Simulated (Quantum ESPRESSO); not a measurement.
# Magnetic state of Ba2FeReO6 from several starts, part 2 of 3

Does Ba2FeReO6 prefer parallel or opposed moments, or none?

Quantum ESPRESSO 7.5; PBE with U = 4.5 eV on Fe d and U = 1.5 eV on Re d (ortho-atomic projectors); plane waves with GBRV 1.5 PBE potentials, no spin-orbit coupling.

So far, absolute magnetization (μB): step 2 (run 1, typed as ferro ++) 5.24.

## (3) Start 2: ferri +−

The input, pw.in:

```
&CONTROL
  calculation = 'scf'
  prefix = 'pwscf'
  outdir = './tmp'
  pseudo_dir = './pseudo'
  disk_io = 'nowf'
/
&SYSTEM
  ibrav = 0
  celldm(1) = 8
  nat = 10
  ntyp = 4
  ecutwfc = 40
  ecutrho = 280
  nbnd = 58
  occupations = 'smearing'
  smearing = 'fd'
  degauss = 0.00367493
  nspin = 2
  starting_magnetization(1) = 0
  starting_magnetization(2) = 0.25
  starting_magnetization(3) = -0.1333
  starting_magnetization(4) = 0
/
&ELECTRONS
  conv_thr = 2d-08
  electron_maxstep = 150
  mixing_beta = 0.3
/
ATOMIC_SPECIES
Ba    137.3270 ba_pbe_v1.uspp.F.UPF
Fe     55.8450 fe_pbe_v1.5.uspp.F.UPF
Re    186.2070 re_pbe_v1.2.uspp.F.UPF
O      15.9990 o_pbe_v1.2.uspp.F.UPF
CELL_PARAMETERS alat
   0.0000000000000    0.9636826395402    0.9636826395402
   0.9636826395402    0.0000000000000    0.9636826395402
   0.9636826395402    0.9636826395402    0.0000000000000
ATOMIC_POSITIONS crystal
Ba      0.2500000000    0.2500000000    0.2500000000
Ba      0.7500000000    0.7500000000    0.7500000000
Fe      0.0000000000    0.0000000000    0.0000000000
Re      0.5000000000    0.5000000000    0.5000000000
O       0.7431390000    0.2568610000    0.7431390000
O       0.2568610000    0.7431390000    0.2568610000
O       0.2568610000    0.7431390000    0.7431390000
O       0.2568610000    0.2568610000    0.7431390000
O       0.7431390000    0.2568610000    0.2568610000
O       0.7431390000    0.7431390000    0.2568610000
K_POINTS automatic
6 6 6 0 0 0
HUBBARD {ortho-atomic}
U Fe-3d 4.5000
U Re-5d 1.5000
```

On the command line:

```bash
OMP_NUM_THREADS=1 mpirun -n 4 pw.x -nk 4 -in pw.in > pw.out
```

The program printed:

```text
[banner, memory and clock lines left out]
Program PWSCF v.7.5 starts

     Message from routine setup:
     using ibrav=0 with symmetry is DISCOURAGED, use correct ibrav instead

     bravais-lattice index     =            0
     lattice parameter (alat)  =       8.0000  a.u.
     unit-cell volume          =     916.4358 (a.u.)^3
     number of atoms/cell      =           10
     number of atomic types    =            4
     number of electrons       =        87.00
     number of Kohn-Sham states=           58
     kinetic-energy cutoff     =      40.0000  Ry
     charge density cutoff     =     280.0000  Ry
     scf convergence threshold =      2.0E-08
     mixing beta               =       0.3000
     number of iterations used =            8  plain     mixing
     Exchange-correlation= SLA  PW   PBE  PBE
                           (   1   4   3   4   0   0   0)
     Hubbard projectors: ortho-atomic
     Hubbard parameters of DFT+U (Dudarev formulation) in eV:
     U(Fe-3d) =  4.5000
     U(Re-5d) =  1.5000

     Internal variables: lda_plus_u =T, lda_plus_u_kind = 0

     Internal variables: orbital_resolved =F, hub_pot_fix =F, apply_U = F

     celldm(1)=   8.000000  celldm(2)=   0.000000  celldm(3)=   0.000000
     celldm(4)=   0.000000  celldm(5)=   0.000000  celldm(6)=   0.000000

     crystal axes: (cart. coord. in units of alat)
               a(1) = (   0.000000   0.963683   0.963683 )
               a(2) = (   0.963683   0.000000   0.963683 )
               a(3) = (   0.963683   0.963683   0.000000 )

     reciprocal axes: (cart. coord. in units 2 pi/alat)
               b(1) = ( -0.518843  0.518843  0.518843 )
               b(2) = (  0.518843 -0.518843  0.518843 )
               b(3) = (  0.518843  0.518843 -0.518843 )

     PseudoPot. # 1 for Ba read from file:
     ba_pbe_v1.uspp.F.UPF
     Pseudo is Ultrasoft + core correction, Zval = 10.0

     PseudoPot. # 2 for Fe read from file:
     fe_pbe_v1.5.uspp.F.UPF
     Pseudo is Ultrasoft + core correction, Zval = 16.0

     PseudoPot. # 3 for Re read from file:
     re_pbe_v1.2.uspp.F.UPF
     Pseudo is Ultrasoft + core correction, Zval = 15.0

     PseudoPot. # 4 for O  read from file:
     o_pbe_v1.2.uspp.F.UPF
     Pseudo is Ultrasoft + core correction, Zval =  6.0

     atomic species   valence    mass     pseudopotential
     Ba               10.00   137.32700     Ba( 1.00)
     Fe               16.00    55.84500     Fe( 1.00)
     Re               15.00   186.20700     Re( 1.00)
     O                 6.00    15.99900     O ( 1.00)

     Starting magnetic structure
     atomic species   magnetization
     Ba              0.000
     Fe              0.250
     Re             -0.133
     O               0.000

     48 Sym. Ops., with inversion, found

   Cartesian axes

     site n.     atom                  positions (alat units)
         1        Ba     tau(   1) = (   0.4818413   0.4818413   0.4818413  )
         2        Ba     tau(   2) = (   1.4455240   1.4455240   1.4455240  )
         3        Fe     tau(   3) = (   0.0000000   0.0000000   0.0000000  )
         4        Re     tau(   4) = (   0.9636826   0.9636826   0.9636826  )
         5        O      tau(   5) = (   0.9636826   1.4323003   0.9636826  )
         6        O      tau(   6) = (   0.9636826   0.4950650   0.9636826  )
         7        O      tau(   7) = (   1.4323003   0.9636826   0.9636826  )
         8        O      tau(   8) = (   0.9636826   0.9636826   0.4950650  )
         9        O      tau(   9) = (   0.4950650   0.9636826   0.9636826  )
        10        O      tau(  10) = (   0.9636826   0.9636826   1.4323003  )

     number of k points=    16  Fermi-Dirac smearing, width (Ry)=  0.0037
                       cart. coord. in units 2pi/alat
        k(    1) = (   0.0000000   0.0000000   0.0000000), wk =   0.0046296
        k(    2) = (   0.0864738   0.0864738  -0.0864738), wk =   0.0370370
        k(    3) = (   0.1729477   0.1729477  -0.1729477), wk =   0.0370370
        k(    4) = (  -0.2594215  -0.2594215   0.2594215), wk =   0.0185185
        k(    5) = (   0.1729477  -0.0000000   0.0000000), wk =   0.0277778
        [... 11 further k-points ...]

     Dense  grid:    72377 G-vectors     FFT dimensions: (  60,  60,  60)

     Smooth grid:    31139 G-vectors     FFT dimensions: (  45,  45,  45)

     Check: negative core charge=   -0.000011
     Generating pointlists ...
     new r_m :   0.2811 (alat units)  2.2491 (a.u.) for type    1
     new r_m :   0.2042 (alat units)  1.6337 (a.u.) for type    2
     new r_m :   0.1933 (alat units)  1.5464 (a.u.) for type    3
     new r_m :   0.1933 (alat units)  1.5464 (a.u.) for type    4

     Initial potential from superposition of free atoms

     starting charge      85.4699, renormalised to      87.0000

     negative rho (up, down):  1.524E-01 1.700E-01

     STARTING HUBBARD OCCUPATIONS:

     =================== HUBBARD OCCUPATIONS ===================
     ------------------------ ATOM    3 ------------------------
     Tr[ns(  3)] (up, down, total) =   5.00000  0.00000  5.00000
     Atomic magnetic moment for atom   3 =   5.00000
     [... lines left out ...]
     ------------------------ ATOM    4 ------------------------
     Tr[ns(  4)] (up, down, total) =   0.00000  4.50000  4.50000
     Atomic magnetic moment for atom   4 =  -4.50000
     [... lines left out ...]
     Number of occupied Hubbard levels =    9.5000

     Atomic wfc used for Hubbard projectors are orthogonalized

     Starting wfcs are   76 randomized atomic wfcs

     Self-consistent Calculation

     iteration #  1     ecut=    40.00 Ry     beta= 0.30
     Davidson diagonalization with overlap
     ethr =  1.00E-02,  avg # of iterations =  2.0

     =================== HUBBARD OCCUPATIONS ===================
     ------------------------ ATOM    3 ------------------------
     Tr[ns(  3)] (up, down, total) =   4.97369  1.97222  6.94591
     Atomic magnetic moment for atom   3 =   3.00146
     [... lines left out ...]
     ------------------------ ATOM    4 ------------------------
     Tr[ns(  4)] (up, down, total) =   0.83718  1.31985  2.15703
     Atomic magnetic moment for atom   4 =  -0.48267
     [... lines left out ...]
     Number of occupied Hubbard levels =    9.1029

     negative rho (up, down):  1.597E-01 1.709E-01

     total energy              =    -774.28902572 Ry
     estimated scf accuracy    <       5.24041837 Ry

     total magnetization       =     3.00 Bohr mag/cell
     absolute magnetization    =     3.97 Bohr mag/cell

     iteration #  2     ecut=    40.00 Ry     beta= 0.30
     Davidson diagonalization with overlap
     ethr =  6.02E-03,  avg # of iterations =  2.8

     negative rho (up, down):  1.572E-01 1.659E-01

     total energy              =    -773.93309295 Ry
     estimated scf accuracy    <      14.30512288 Ry

     total magnetization       =     1.00 Bohr mag/cell
     absolute magnetization    =     3.82 Bohr mag/cell

     [... further iterations left out ...]

     iteration # 16     ecut=    40.00 Ry     beta= 0.30
     Davidson diagonalization with overlap
     ethr =  8.75E-09,  avg # of iterations =  1.8

     negative rho (up, down):  1.695E-01 1.458E-01

     total energy              =    -775.77820263 Ry
     estimated scf accuracy    <       0.00000034 Ry

     total magnetization       =     3.00 Bohr mag/cell
     absolute magnetization    =     5.88 Bohr mag/cell

     iteration # 17     ecut=    40.00 Ry     beta= 0.30
     Davidson diagonalization with overlap
     ethr =  3.91E-10,  avg # of iterations =  2.5

     negative rho (up, down):  1.695E-01 1.458E-01

     Magnetic moment per site  (integrated on atomic sphere of radius R)
     atom   1 (R=0.281)  charge=  6.9797  magn= -0.0084
     atom   2 (R=0.281)  charge=  6.9797  magn= -0.0084
     atom   3 (R=0.204)  charge= 13.2180  magn=  3.8887
     atom   4 (R=0.193)  charge=  9.5403  magn= -0.7702
     atom   5 (R=0.193)  charge=  5.4478  magn=  0.0444
     atom   6 (R=0.193)  charge=  5.4478  magn=  0.0444
     atom   7 (R=0.193)  charge=  5.4478  magn=  0.0444
     atom   8 (R=0.193)  charge=  5.4478  magn=  0.0444
     atom   9 (R=0.193)  charge=  5.4478  magn=  0.0444
     atom  10 (R=0.193)  charge=  5.4478  magn=  0.0444

     End of self-consistent calculation

     =================== HUBBARD OCCUPATIONS ===================
     ------------------------ ATOM    3 ------------------------
     Tr[ns(  3)] (up, down, total) =   4.96899  0.85058  5.81957
     Atomic magnetic moment for atom   3 =   4.11841
     [... lines left out ...]
     ------------------------ ATOM    4 ------------------------
     Tr[ns(  4)] (up, down, total) =   1.71616  3.04135  4.75752
     Atomic magnetic moment for atom   4 =  -1.32519
     [... lines left out ...]
     Number of occupied Hubbard levels =   10.5771

     [... lines left out ...]
     the Fermi energy is    12.4047 ev

!    total energy              =    -775.77820269 Ry
     estimated scf accuracy    <       0.00000001 Ry
     smearing contrib. (-TS)   =      -0.00159520 Ry
     internal energy E=F+TS    =    -775.77660749 Ry

     The total energy is F=E-TS. E is the sum of the following terms:
     one-electron contribution =    -298.50093357 Ry
     hartree contribution      =     198.94641587 Ry
     xc contribution           =    -181.28426136 Ry
     ewald contribution        =    -495.17863053 Ry
     Hubbard energy            =       0.24080209 Ry

     total magnetization       =     3.00 Bohr mag/cell
     absolute magnetization    =     5.88 Bohr mag/cell

     convergence has been achieved in  17 iterations
```

It took 53 s on 4 MPI ranks of Intel Xeon 6975P-C (Granite Rapids), shared host; peak memory 1.4 GiB.

Spin moment in the atom's sphere by atom:

```
atom  spin moment in the atom's sphere (μB)
 Ba1                                  -0.01
 Ba2                                  -0.01
 Fe3                                   3.89
 Re4                                  -0.77
  O5                                   0.04
  O6                                   0.04
  O7                                   0.04
  O8                                   0.04
  O9                                   0.04
 O10                                   0.04
```

Read from the output:

```
smearing term TS       : 0.02170 eV
magnetization          : 3 μB
absolute magnetization : 5.878 μB
final state            : ferrimagnetic
```

Spin density in the ac plane of the conventional cell at fractional y = 0.000, with atoms of Fe and Re and O within 0.2 Å of it.

Ten even steps from '0' (-0.5 e/Å³) to '9' (8.4 e/Å³), each cell a mean:
```
72000000000000000000015
11000000000000000000001
00000000000000000000000
00000000000000000000000
00000000000000000000000
00000000000000000000000
00000000000000000000000
00000000000000000000000
00000000000000000000000
00000000001110000000000
00000000002751000000000
00000000004971000000000
00000000001421000000000
00000000000000000000000
00000000000000000000000
00000000000000000000000
00000000000000000000000
00000000000000000000000
00000000000000000000000
00000000000000000000000
00000000000000000000000
31000000000000000000012
93000000000000000000017
```
Columns run along a (8.2 Å), rows up along c (8.2 Å), edges of the conventional cell, whose origin can differ from the input's. Atoms in or near the plane, at fractional coordinates: Fe at (0.00, 0.00), Fe at (0.50, 0.50), Re at (0.50, 0.00), Re at (0.00, 0.50), O at (0.74, 0.00), O at (0.24, 0.50), O at (0.00, 0.26), O at (0.50, 0.76), O at (0.26, 0.00), O at (0.76, 0.50), O at (0.50, 0.24), O at (0.00, 0.74).

Valence density in the ac plane of the conventional cell at fractional y = 0.000, with atoms of Fe and Re and O within 0.2 Å of it. It is the smooth field of the valence electrons, not physical close to the nuclei.

Ten steps, logarithmic in the rise over the least value, from '0' (-3 e/Å³) to '9' (22 e/Å³), each cell a mean:
```
98556776567676567765569
76555665556766556655556
55555555555555555555555
55555555555665555555555
76555555556776555555556
77555555557776555555567
76555555556765555555567
65555555555555555555556
55555555555555555555555
76555665556765555665566
67656776558996556776567
07656776558997557776576
77556766557886556765567
65555555555555555555556
55555555555555555555555
66555555556665555555556
76555555556776555555567
76555555557776555555567
66555555556665555555556
55555555555555555555555
55555555555665555555555
87556666557776556765568
98556776567067567775579
```
Columns run along a (8.2 Å), rows up along c (8.2 Å), edges of the conventional cell, whose origin can differ from the input's. Atoms in or near the plane, at fractional coordinates: Fe at (0.00, 0.00), Fe at (0.50, 0.50), Re at (0.50, 0.00), Re at (0.00, 0.50), O at (0.74, 0.00), O at (0.24, 0.50), O at (0.00, 0.26), O at (0.50, 0.76), O at (0.26, 0.00), O at (0.76, 0.50), O at (0.50, 0.24), O at (0.00, 0.74).

## (4) Run 3, typed as no spin polarisation

Edit pw.in of step 3 so:

```diff
@@ -14,3 +14,3 @@
   ecutrho = 280
-  nbnd = 58
+  nbnd = 57
   occupations = 'smearing'
@@ -18,7 +18,2 @@
   degauss = 0.00367493
-  nspin = 2
-  starting_magnetization(1) = 0
-  starting_magnetization(2) = 0.25
-  starting_magnetization(3) = -0.1333
-  starting_magnetization(4) = 0
 /
```

The program printed:

```text
     [... lines left out ...]
Program PWSCF v.7.5 starts
     [... lines left out ...]
     number of atoms/cell      =           10
     [... lines left out ...]
     number of electrons       =        87.00
     number of Kohn-Sham states=           57
     kinetic-energy cutoff     =      40.0000  Ry
     charge density cutoff     =     280.0000  Ry
     scf convergence threshold =      2.0E-08
     [... lines left out ...]
     48 Sym. Ops., with inversion, found
     [... lines left out ...]
     number of k points=    16  Fermi-Dirac smearing, width (Ry)=  0.0037
     [... lines left out ...]
     iteration # 14     ecut=    40.00 Ry     beta= 0.30
     [... lines left out ...]
     Tr[ns(  3)] =   6.29001
     [... lines left out ...]
     Tr[ns(  4)] =   4.72191
     [... lines left out ...]
     the Fermi energy is    12.4674 ev
!    total energy              =    -775.63430440 Ry
     estimated scf accuracy    <          3.0E-09 Ry
     smearing contrib. (-TS)   =      -0.00559079 Ry
     [... lines left out ...]
     convergence has been achieved in  14 iterations
```

Wall time 27 s (4 MPI ranks); peak memory 1.2 GiB; 1.8 min of CPU time.

This step gave:

| Quantity | Value |
| --- | --- |
| smearing term TS | 0.07607 eV |
| final state | non-magnetic (no spin polarisation) |

[end of part 2 of 3]

[Logs and program files are shortened in this print: banners, set-up blocks, solver, clock and traceback lines can be left out without a mark of their own.]

[Logs are printed without paths, hosts, clocks, repeated set-up lines and the standing remarks that a program may print on its own settings, such as how far it seeks lower states.]

[Hosts, paths, dates, database ids (printed as entryN), source tags and the programs' standing remarks are cut or masked in the printed files.]

[Where a cell is said to come from a database of computed structures, the database is the Materials Project.]
